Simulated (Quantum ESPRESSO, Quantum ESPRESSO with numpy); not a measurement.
# BeS: Seebeck coefficient, 900 K against p-type doping, fitted and tested on a withheld row

The database entry behind the starting cell differs from later determinations by our own check (0.1 to 0.3 % short, probably kX units), so it need not match the best structure at ambient conditions.

System: BeS, 1 Be and 1 S in the cell, space group F-43m. Cell as run: a = 3.429, b = 3.429, c = 3.429 Å, angles 60.0, 60.0, 60.0°, 2 atoms. From the study “Band extrema and thermoelectric coefficients of BeS”.

Method: DFT PBEsol, scalar-relativistic, plane waves, PseudoDojo norm-conserving pseudopotentials (Quantum ESPRESSO 7.5). Settings shared by all rows: cutoff 88 Ry. Semilocal functionals usually give gaps that are too small, and light masses that are too light along with them. Without spin–orbit coupling the valence top is threefold; the coupling would split off one band and change the heavy-hole masses.

Mean of the diagonal.

The table, with one value held back:

```csv
p-type doping (cm⁻³),"Seebeck coefficient, 900 K (μV/K)"
1.000e17,932.2
1.000e18,733.8
3.000e18,639.2
1.000e19,535.5
3.000e19,441.2
1.000e20,?
3.000e20,247.4
1.000e21,155.3
```

What Seebeck coefficient, 900 K should the row at p-type doping = 1.000e20 cm⁻³ hold? Fit a suitable law to the other rows.

**Law.** For a non-degenerate semiconductor the Seebeck coefficient moves by (k/e) ln 10 = 198 μV/K for each decade of carriers, a straight line in log10 n. Only rows with |S| over 200 μV/K (a picked bound, near the onset of degeneracy) and past any maximum of |S| are used. In symbols, S = c0 + c1 log10 n, with Seebeck coefficient, 900 K in μV/K.

**Fit.** Least squares on 6 rows: the means are 18.7385 for log10 n and 588.217 for the value; the sums about the means are Sxx = 7.27229 and Sxy = -1433.73. So c1 = Sxy/Sxx = -197.149 and c0 = 588.217 − c1 × 18.7385 = 4282.5.

```csv
p-type doping (cm⁻³),log10 n,computed,fit,computed − fit
1.000e17,17,932.2,930.97,1.23
1.000e18,18,733.8,733.82,-0.02
3.000e18,18.477,639.2,639.78,-0.58
1.000e19,19,535.5,536.67,-1.17
3.000e19,19.477,441.2,442.63,-1.43
3.000e20,20.477,247.4,245.48,1.92
```

The slope is -197 μV/K a decade, 99 % of the non-degenerate 198.

**Prediction.** At p-type doping = 1.000e20 cm⁻³, log10 n = 20, so the law predicts 339.52 μV/K. The computed value is 338.7 μV/K, 0.82 below the prediction (0.2 % of it). The row lies between fitted rows, so this is an interpolation. The miss is smaller than the rms residual of the fit, 1.22.

Wall times in the study that this comes from, which may hold more runs than are used here (Quantum ESPRESSO's pw.x, PBEsol, BeS, 2 atoms, cutoff 88 Ry), all on 4 MPI ranks of Intel Xeon Platinum 8488C (Sapphire Rapids), shared host:

| run | k-mesh | dense mesh | wall time |
| --- | --- | --- | --- |
| SCF | 6×6×6 | – | 2.7 s |
| SCF | 8×8×8 | – | 3.9 s |
| states at fixed density | 24×24×24 | 24×24×24 | 32 s |
| bands at fixed density | – | – | 9.9 s |

Each time is that of one step. Some steps read the files of earlier runs, which need not all be listed here.

[Launcher and loader lines and one remark on files are left out of these logs.]

[Logs are printed without paths, hosts, clocks, repeated set-up lines and the standing remarks that a program may print on its own settings, such as how far it seeks lower states.]

[Hosts, paths, dates, database ids (printed as entryN), source tags and the programs' standing remarks are cut or masked in the printed files.]
